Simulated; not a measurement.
# TiAu (Pm-3m): a soft mode frozen in, part 2 of 3

Aim: this structure of TiAu (Pm-3m) is to be tested for unstable modes, and one is followed downhill.

DFT PBEsol, scalar-relativistic, plane waves, PAW; PAW set soft_1.

So far, highest frequency on the path or at a solved wavevector (cm⁻¹): step 2 (the dispersion) 224. Also lowest frequency on the path (cm⁻¹): step 2 -80.8.

### 4. The mode frozen in, largest atomic shift 0.22 Å

The atoms are moved along the unstable eigenvector, the largest shift by 0.22 Å, with the cell fixed.

The input, input.yaml:

```yaml
crystal:
  lattice:
    - [-3.2221917161, 0.0, 0.0]
    - [0.0, -3.2221917161, -3.2221917161]
    - [0.0, -3.2221917161, 3.2221917161]
  atoms:
    - { symbol: Ti, position: [0.5, -0.0417387883, 0.5], spin: 0.53 }
    - { symbol: Ti, position: [0.5, 0.5417387883, 0.0], spin: 0.53 }
    - { symbol: Au, position: [0.0, 0.4517212179, 0.5] }
    - { symbol: Au, position: [0.0, 1.0482787821, 0.0] }
kpoints:
  mp_grid: { grid: [14, 10, 10] }
hamiltonian:
  xc: pbesol
  pseudopotentials: { kind: paw, paw: { folder: soft_1 }, xc_functional: pbe }
scf:
  occupations: { method: gaussian, width: 0.15 }
output:
  forces: true
  stress: true
  eigenvalues: true
  populations: true
magnetization:
  spin_polarized: true
```

Command:

```sh
> dft run input.yaml --threads 4 --pin off --max-ram 10240MiB --backend cpu --events-out ev --progress --plain --runs-dir out
```

Numbers of over 12 decimals in the logs are rounded to 6 here.

Output:

```text
[...]
Crystal: 4 atoms, lattice volume = 66.909 Å³
Basis set: ecut = 420 eV, 1275 PW (Γ), exchange–correlation on 48×64×64 points (8 copies of the dense FFT grid, shifted against one another)
Bands: 38, of which v1, the nominal top of the filled ones, is band 31 counted from 1 (30 counted from 0)
Symmetry: 8 space group operations
[...]
k-point 287 ↓: bands = [... 27 lower, 15.6221, 17.4220, 17.4220, 17.5542, 17.5542, 18.8558, 18.8558, 19.9440, ... 3 higher]
--- Löwdin populations: 4 sites ---
  site symbol       q [e]    m [muB]
     0     Ti     11.8612     0.7844
     1     Ti     11.8612     0.7844
     2     Au     18.7148     0.0206
     3     Au     18.7148     0.0206
  spilling = 0.013679 (of n_electrons = 62.000000)
[key lines of the parts left out:]
SCF converged after 12 iterations
Magnetization: 1.6743 μB (31.8371 up, 30.1629 down)
Free energy (F): -30967.051831 eV
Fermi energy:    17.691375 eV
P = ⅓ Tr σ = -0.9190 GPa (-9.190 kbar)
```

Wall time 54 s (4 threads of Intel Xeon Platinum 8259CL at 2.50GHz (Skylake/Cascade Lake), shared host); peak memory 1.2 GiB.

Numbers from this step:

```
magnetization                    : 1.674 μB
absolute magnetization           : 1.680 μB
site moments                     : 0.6206, 0.6206, 0.04546, 0.04546 μB
pressure                         : -0.9190 GPa
energy from the undistorted cell : -41.91 meV/atom
```

The energy, extrapolated to zero smearing, is -41.91 meV/atom against the undistorted cell.

The run ends at a pressure of -0.92 GPa, with forces up to 0.27 eV/Å.

### 5. Energy along the mode, all amplitudes (two of the runs are shown above)

An imaginary frequency means negative curvature, so the energy should fall and then rise again as anharmonic terms take over.

This step gave:

* depth at the lowest point sampled: 41.91 meV/atom
* largest atomic shift at that point: 0.22 Å

Energy from the parent against largest atomic shift:

```tsv
largest atomic shift (Å)	energy from the parent (meV/atom)
0.000	0
0.040	-2.29
0.080	-8.78
0.140	-23.7
0.220	-41.9
0.320	-35.1
0.450	56.0
```

Displacement at unit largest shift by atom:

```tsv
atom	x (Å)	y (Å)	z (Å)	size
Ti1	0.000	0.611	0.611	0.864
Ti2	0.000	-0.611	-0.611	0.864
Au3	0.000	0.707	0.707	1.000
Au4	0.000	-0.707	-0.707	1.000
```

The lowest of the steps tried is at 0.22 Å, 41.9 meV/atom below the parent; the bottom of the well need not coincide with a step.

### 6. Relaxation from the frozen mode

Starting from the lowest point found, all atoms and the cell are let go, so that strain and other modes of the same symmetry can join in.

input.yaml: that of step 4 with these lines changed.

```diff
@@ -24 +24,6 @@
   spin_polarized: true
+relax:
+  adjacent_minimum: "off"
+  f_tol: 0.002
+  max_steps: 120
+  cell: { stress_tol: 0.03 }
```

Output:

```text
[...]
Crystal: 4 atoms, lattice volume = 66.909 Å³
Basis set: ecut = 420 eV, 1275 PW (Γ), exchange–correlation on 48×64×64 points (8 copies of the dense FFT grid, shifted against one another)
Bands: 38, of which v1, the nominal top of the filled ones, is band 31 counted from 1 (30 counted from 0)
Symmetry: 8 space group operations
[...]
k-points: 288 of 1400
[...]
Starting moments: Σ|m| = 1.06 μB on 2 of 4 sites
[...]
SCF iter   1: F=—  HF=-30973.091427 eV  |F-HF|=—  |Δ(HF+E_count)|=         —  Δρ=1.32e-1 (↑1.31e-1 ↓1.32e-1)  dr2=8.12e1  dr2_m=6.25e-3  M=0.906 μB ∫|m|=0.956 μB  β_m=0.30  ethr=3.10e-3  ⟨swp⟩=3.6  Hψ=63589  notcnv=0
[...]
SCF iter  15: F=-30967.051831 eV  HF=-30967.051831 eV  |F-HF|=1.46e-11  |Δ(HF+E_count)|=  3.64e-12  Δρ=2.73e-8 (↑2.73e-8 ↓1.64e-8)  dr2=7.85e-13  dr2_m=4.22e-14  M=1.674 μB ∫|m|=1.679 μB  ethr=1.00e-12  ⟨swp⟩=1.0  Hψ=46080  notcnv=0
SCF 1 converged in 15 iterations: F = -30967.051831 eV  dr2 = 7.85e-13
[...]
relax step   1: F+E_penalty+E_count = -30967.05183133 eV  Δ(F+E_penalty+E_count) = +0.000e0 eV  max|allowed force component| = 1.895e-1 eV/Å  Δτ_max = 0.0000 Å  P = -0.919 GPa  Ω = 66.909 Å³  (15 SCF iters, dr2 threshold 1.00e-7 eV, accepted)
Crystal: 4 atoms, lattice volume = 65.581 Å³
Basis set: ecut = 420 eV, 1259 PW (Γ), exchange–correlation on 48×64×64 points (8 copies of the dense FFT grid, shifted against one another)
[...]
SCF iter   8: F=-30967.191621 eV  HF=-30967.191621 eV  |F-HF|=1.53e-8  |Δ(HF+E_count)|=   6.81e-8  Δρ=4.29e-6 (↑4.29e-6 ↓2.68e-6)  dr2=2.50e-8  dr2_m=1.52e-9  M=1.491 μB ∫|m|=1.512 μB  ethr=5.97e-10  ⟨swp⟩=4.7  Hψ=74321  notcnv=0
SCF 2 converged in 8 iterations: F = -30967.191621 eV  dr2 = 2.50e-8
[...]
relax step   2: F+E_penalty+E_count = -30967.19162066 eV  Δ(F+E_penalty+E_count) = -1.398e-1 eV  max|allowed force component| = 1.257e-1 eV/Å  Δτ_max = 0.0903 Å  P = +0.882 GPa  Ω = 65.581 Å³  energy of the carried Pulay correction = +3.470e-4 eV  (8 SCF iters, dr2 threshold 4.00e-7 eV, accepted)
Crystal: 4 atoms, lattice volume = 65.196 Å³
[...]
SCF iter  10: F=-30967.248415 eV  HF=-30967.248415 eV  |F-HF|=3.29e-9  |Δ(HF+E_count)|=   2.11e-8  Δρ=2.48e-6 (↑2.48e-6 ↓1.42e-6)  dr2=5.19e-9  dr2_m=7.67e-10  M=1.285 μB ∫|m|=1.308 μB  ethr=4.71e-11  ⟨swp⟩=2.0  Hψ=63968  notcnv=0
[...]
SCF 3 converged in 10 iterations: F = -30967.248415 eV  dr2 = 5.19e-9
relax step   3: F+E_penalty+E_count = -30967.24841548 eV  Δ(F+E_penalty+E_count) = -5.679e-2 eV  max|allowed force component| = 8.501e-2 eV/Å  Δτ_max = 0.0460 Å  P = +0.012 GPa  Ω = 65.196 Å³  energy of the carried Pulay correction = +4.492e-4 eV  (10 SCF iters, dr2 threshold 4.00e-7 eV, accepted)
[...]
relax step   4: F+E_penalty+E_count = -30967.25109329 eV  Δ(F+E_penalty+E_count) = -2.678e-3 eV  max|allowed force component| = 3.137e-2 eV/Å  Δτ_max = 0.0155 Å  P = +0.008 GPa  Ω = 65.102 Å³  energy of the carried Pulay correction = +4.741e-4 eV  (8 SCF iters, dr2 threshold 4.00e-7 eV, accepted)
[...]
relax step   5: F+E_penalty+E_count = -30967.25128545 eV  Δ(F+E_penalty+E_count) = -1.922e-4 eV  max|allowed force component| = 1.483e-2 eV/Å  Δτ_max = 0.0069 Å  P = -0.055 GPa  Ω = 65.099 Å³  energy of the carried Pulay correction = +4.748e-4 eV  (8 SCF iters, dr2 threshold 1.51e-7 eV, accepted)
[...]
relax step   6: F+E_penalty+E_count = -30967.25143330 eV  Δ(F+E_penalty+E_count) = -1.479e-4 eV  max|allowed force component| = 8.304e-4 eV/Å  Δτ_max = 0.0024 Å  P = +0.066 GPa  Ω = 65.044 Å³  energy of the carried Pulay correction = +4.895e-4 eV  (8 SCF iters, dr2 threshold 8.01e-8 eV, accepted)
[...]
relax step   7: F+E_penalty+E_count = -30967.25142521 eV  Δ(F+E_penalty+E_count) = +8.083e-6 eV  max|allowed force component| = 1.283e-3 eV/Å  Δτ_max = 0.0003 Å  P = -0.035 GPa  Ω = 65.089 Å³  energy of the carried Pulay correction = +4.776e-4 eV  (8 SCF iters, dr2 threshold 1.11e-8 eV, accepted)
[...]
relax step   8: F+E_penalty+E_count = -30967.25143159 eV  Δ(F+E_penalty+E_count) = -6.380e-6 eV  max|allowed force component| = 5.536e-5 eV/Å  Δτ_max = 0.0003 Å  P = -0.000 GPa  Ω = 65.073 Å³  energy of the carried Pulay correction = +4.818e-4 eV  (8 SCF iters, dr2 threshold 4.12e-9 eV, accepted)
Basis set: ecut = 420 eV, 1263 PW (Γ), exchange–correlation on 40×72×64 points (8 copies of the dense FFT grid, shifted against one another)
[...]
SCF iter  11: F=-30967.251278 eV  HF=-30967.251278 eV  |F-HF|=7.28e-12  |Δ(HF+E_count)|=  1.09e-11  Δρ=4.23e-8 (↑3.50e-8 ↓4.23e-8)  dr2=3.90e-12  dr2_m=5.20e-14  M=1.123 μB ∫|m|=1.143 μB  ethr=1.00e-12  ⟨swp⟩=3.2  Hψ=74057  notcnv=0
SCF 9 converged in 11 iterations: F = -30967.251278 eV  dr2 = 3.90e-12
relax step   9: F+E_penalty+E_count = -30967.25127789 eV  Δ(F+E_penalty+E_count) = +1.537e-4 eV  max|allowed force component| = 2.532e-4 eV/Å  Δτ_max = 0.0000 Å  P = +0.002 GPa  Ω = 65.073 Å³  stress off target by 2.21e-2 GPa  SCF on the basis re-selected at this cell (its energy is not comparable with the rows above)  (11 SCF iters)
basis re-selected at this cell: Δ(F+E_penalty+E_count) = +1.537e-4 eV, ΔP = +0.003 GPa vs the last step (what re-selecting the basis moved, of the pressure what is left beyond the Pulay correction that the steps carried, after the strain that the cell walked since its last selection, with what the two solves' SCF thresholds leave and, on support functions, any second-order correction that the steps lacked; it is no measure of the basis error at this ecutwfc). The dense FFT grid was sized anew with the basis: this SCF ran on 20×36×32 points, the steps before it on 24×32×32, so part of this shift can come from that change (see relax.cell in the input reference). [rest of the remark cut]
SCF converged after 11 iterations
Magnetization: 1.1225 μB (31.5613 up, 30.4387 down)
Absolute magnetization: 1.1438 μB (∫|ρ↑−ρ↓|, with the PAW one-centre terms)
[...]
Per-site moments (μB) at R_I (Å): [(0.445052, 1.151574), (0.445052, 1.151574), (0.016079, 1.151574), (0.016079, 1.151574)]
Free energy (F): -30967.251278 eV
[...]
Internal energy: -30967.208578 eV  (E = F + TS)
E sigma→0 (E₀):  -30967.229928 eV
Entropy (-TS):   -0.042700 eV (-10.675 meV/atom)
Fermi energy:    18.268402 eV
[...]
--- Forces (eV/Å), atoms counted from 1 ---
  atom   1  Ti     0.00000000    -0.00003910    -0.00003910
  atom   2  Ti    -0.00000000     0.00003910     0.00003910
  atom   3  Au    -0.00000000     0.00025323     0.00025323
  atom   4  Au     0.00000000    -0.00025323    -0.00025323
  max |Σ_I F_I| component: 0.00e0 eV/Å
--- Stress (GPa, compression-positive) ---
       -0.015700       0.000000       0.000000
        0.000000       0.011578       0.010536
        0.000000       0.010536       0.011578
  P = ⅓ Tr σ = 0.0025 GPa (0.025 kbar)
--- Band table (eV; the first three rows and the last of 576) ---
  k-point 0 ↑: bands = [... 27 lower, 15.2121, 16.7892, 17.6955, 17.7004, 17.9550, 18.0465, 19.7508, 20.2697, ... 3 higher]
  k-point 1 ↑: bands = [... 27 lower, 15.1647, 16.9721, 17.3470, 17.6726, 18.0135, 18.1477, 19.7503, 20.2148, ... 3 higher]
  k-point 2 ↑: bands = [... 27 lower, 14.9385, 16.9345, 17.3863, 17.6344, 17.9792, 18.2923, 19.7069, 20.1025, ... 3 higher]
  k-point 287 ↓: bands = [... 27 lower, 17.0396, 18.2989, 18.2989, 18.3161, 18.3161, 19.4321, 19.4321, 20.5262, ... 3 higher]
--- Relaxed structure (8 steps of the walk, 8 accepted, 1 SCFs on fresh bases) ---
  F+E_penalty+E_count = -30967.25127789 eV   max|allowed force component| = 2.532e-4 eV/Å   (the final SCF, on the basis selected at the relaxed cell)
  cell:  # Å, volume = 65.0730 Å³
    - [-2.891850, 0, 0]
    - [0, -3.467758, -3.467758]
    - [0, -3.244488, 3.244488]
  atoms:
    - { symbol: Ti, position: [0.5, -0.064571, 0.5] }
    - { symbol: Ti, position: [0.5, 0.564571, 0.0] }
    - { symbol: Au, position: [0, 0.429389, 0.5] }
    - { symbol: Au, position: [0, 1.070611, 0.0] }
--- Löwdin populations: 4 sites ---
  site symbol       q [e]    m [muB]
     0     Ti     11.8998     0.5482
     1     Ti     11.8998     0.5482
     2     Au     18.6858     0.0073
     3     Au     18.6858     0.0073
  spilling = 0.013368 (of n_electrons = 62.000000)
```

The job ended after 6.6 min (4 threads; peak memory 1.3 GiB).

Step by step:

```tsv
step	energy less that of the first step (eV)	largest force component (eV/Å)	pressure (GPa)	volume (Å³)
1	0.0000	0.1895	-0.92	66.91
2	-0.1398	0.1257	0.88	65.58
3	-0.1966	0.0850	0.01	65.20
4	-0.1993	0.0314	0.01	65.10
5	-0.1995	0.0148	-0.06	65.10
6	-0.1996	0.0008	0.07	65.04
7	-0.1996	0.0013	-0.03	65.09
8	-0.1996	0.0001	0.00	65.07
9*	-0.1994	0.0003	0.00	65.07
```

Relaxation steps marked * repeat the geometry before them on a plane-wave basis chosen anew for their cell, so energy and pressure can jump there.

The run keeps the 8 symmetry operations that it works with, so distortions that break them were not tested.

```tsv
cell as run	before	after	change
a (Å)	3.222	2.892	-10.3 %
b (Å)	4.557	4.904	+7.6 %
c (Å)	4.557	4.588	+0.7 %
volume (Å³/atom)	16.73	16.27	-2.7 %
```

The atoms that moved most (Å, as changes of fractional coordinates times the final cell):

```tsv
atom	dx	dy	dz	length
Ti1	0.000	0.079	0.079	0.112
Ti2	0.000	-0.079	-0.079	0.112
Au4	0.000	-0.077	-0.077	0.110
Au3	0.000	0.077	0.077	0.110
```

The relaxed structure:

```cif
data_structure
_symmetry_space_group_name_H-M 'P 1'
_symmetry_Int_Tables_number 1
_cell_length_a 2.8918
_cell_length_b 4.9042
_cell_length_c 4.5884
_cell_angle_alpha 90.000
_cell_angle_beta 90.000
_cell_angle_gamma 90.000
_cell_volume 65.07
loop_
_atom_site_label
_atom_site_type_symbol
_atom_site_fract_x
_atom_site_fract_y
_atom_site_fract_z
_atom_site_occupancy
Ti1 Ti 0.50000 0.93543 0.50000 1
Ti2 Ti 0.50000 0.56457 0.00000 1
Au3 Au 0.00000 0.42939 0.50000 1
Au4 Au 0.00000 0.07061 0.00000 1
```

This step gave:

```
magnetization          : 1.123 μB
absolute magnetization : 1.144 μB
site moments           : 0.4451, 0.4451, 0.01608, 0.01608 μB
pressure               : 0.002485 GPa
volume per atom        : 16.27 Å³
```

The distorted start has space group Pmma; the relaxation ends in Pmma.

### 7. The new phase in its own primitive cell

The relaxed structure is symmetrised, reduced to its primitive cell and relaxed tightly, as its phonons need.

input.yaml, the sections that differ from step 6:

```yaml
crystal:
  lattice:
    - [4.588398766, 0.0, 0.0]
    - [0.0, 2.8918497589, 0.0]
    - [0.0, 0.0, 4.9041501124]
  atoms:
    - { symbol: Ti, position: [0.25, 0.5, 0.6854290212], spin: 0.49 }
    - { symbol: Ti, position: [0.75, 0.5, 0.3145709788], spin: 0.49 }
    - { symbol: Au, position: [0.25, 0.0, 0.1793887174] }
    - { symbol: Au, position: [0.75, 0.0, 0.8206112826] }
kpoints:
  mp_grid: { grid: [10, 14, 10] }
relax:
  adjacent_minimum: "off"
  f_tol: 0.001
  max_steps: 60
  cell: { stress_tol: 0.01 }
# hamiltonian, scf, output, magnetization: as in step 6
```

Output:

```text
[...]
Crystal: 4 atoms, lattice volume = 65.073 Å³
Basis set: ecut = 420 eV, 1263 PW (Γ), exchange–correlation on 64×40×72 points (8 copies of the dense FFT grid, shifted against one another)
Bands: 38, of which v1, the nominal top of the filled ones, is band 31 counted from 1 (30 counted from 0)
Symmetry: 8 space group operations
[...]
- { symbol: Ti, position: [0.750000, 0.500000, 0.314613] }
    - { symbol: Au, position: [0.250000, 0, 0.179351] }
    - { symbol: Au, position: [0.750000, 0, 0.820649] }
--- Löwdin populations: 4 sites ---
  site symbol       q [e]    m [muB]
     0     Ti     11.8999     0.5453
     1     Ti     11.8999     0.5453
     2     Au     18.6857     0.0072
     3     Au     18.6857     0.0072
  spilling = 0.013366 (of n_electrons = 62.000000)
[key lines of the parts left out:]
SCF converged after 6 iterations
Magnetization: 1.1166 μB (31.5583 up, 30.4417 down)
Free energy (F): -30967.251280 eV
Fermi energy:    18.270466 eV
P = ⅓ Tr σ = 0.0061 GPa (0.061 kbar)
```

The job ended after 2.8 min (4 threads; peak memory 1.2 GiB).

Little changed from the start: no atom moved by 0.005 Å and no cell edge by 0.1 %.

This step gave:

| Property | Result |
| --- | --- |
| magnetization | 1.117 μB |
| absolute magnetization | 1.138 μB |
| site moments | 0.4427, 0.4427, 0.01596, 0.01596 μB |
| pressure | 0.006066 GPa |

The largest force component left is 0.27 meV/Å and the pressure is 0.006 GPa, within the tolerances set. The cell now holds 16.27 Å³/atom.

[end of part 2 of 3]

[Logs are printed without paths, hosts, clocks, repeated set-up lines and the standing remarks that a program may print on its own settings, such as how far it seeks lower states.]

[Hosts, paths, dates, database ids (printed as entryN), source tags and the programs' standing remarks are cut or masked in the printed files.]
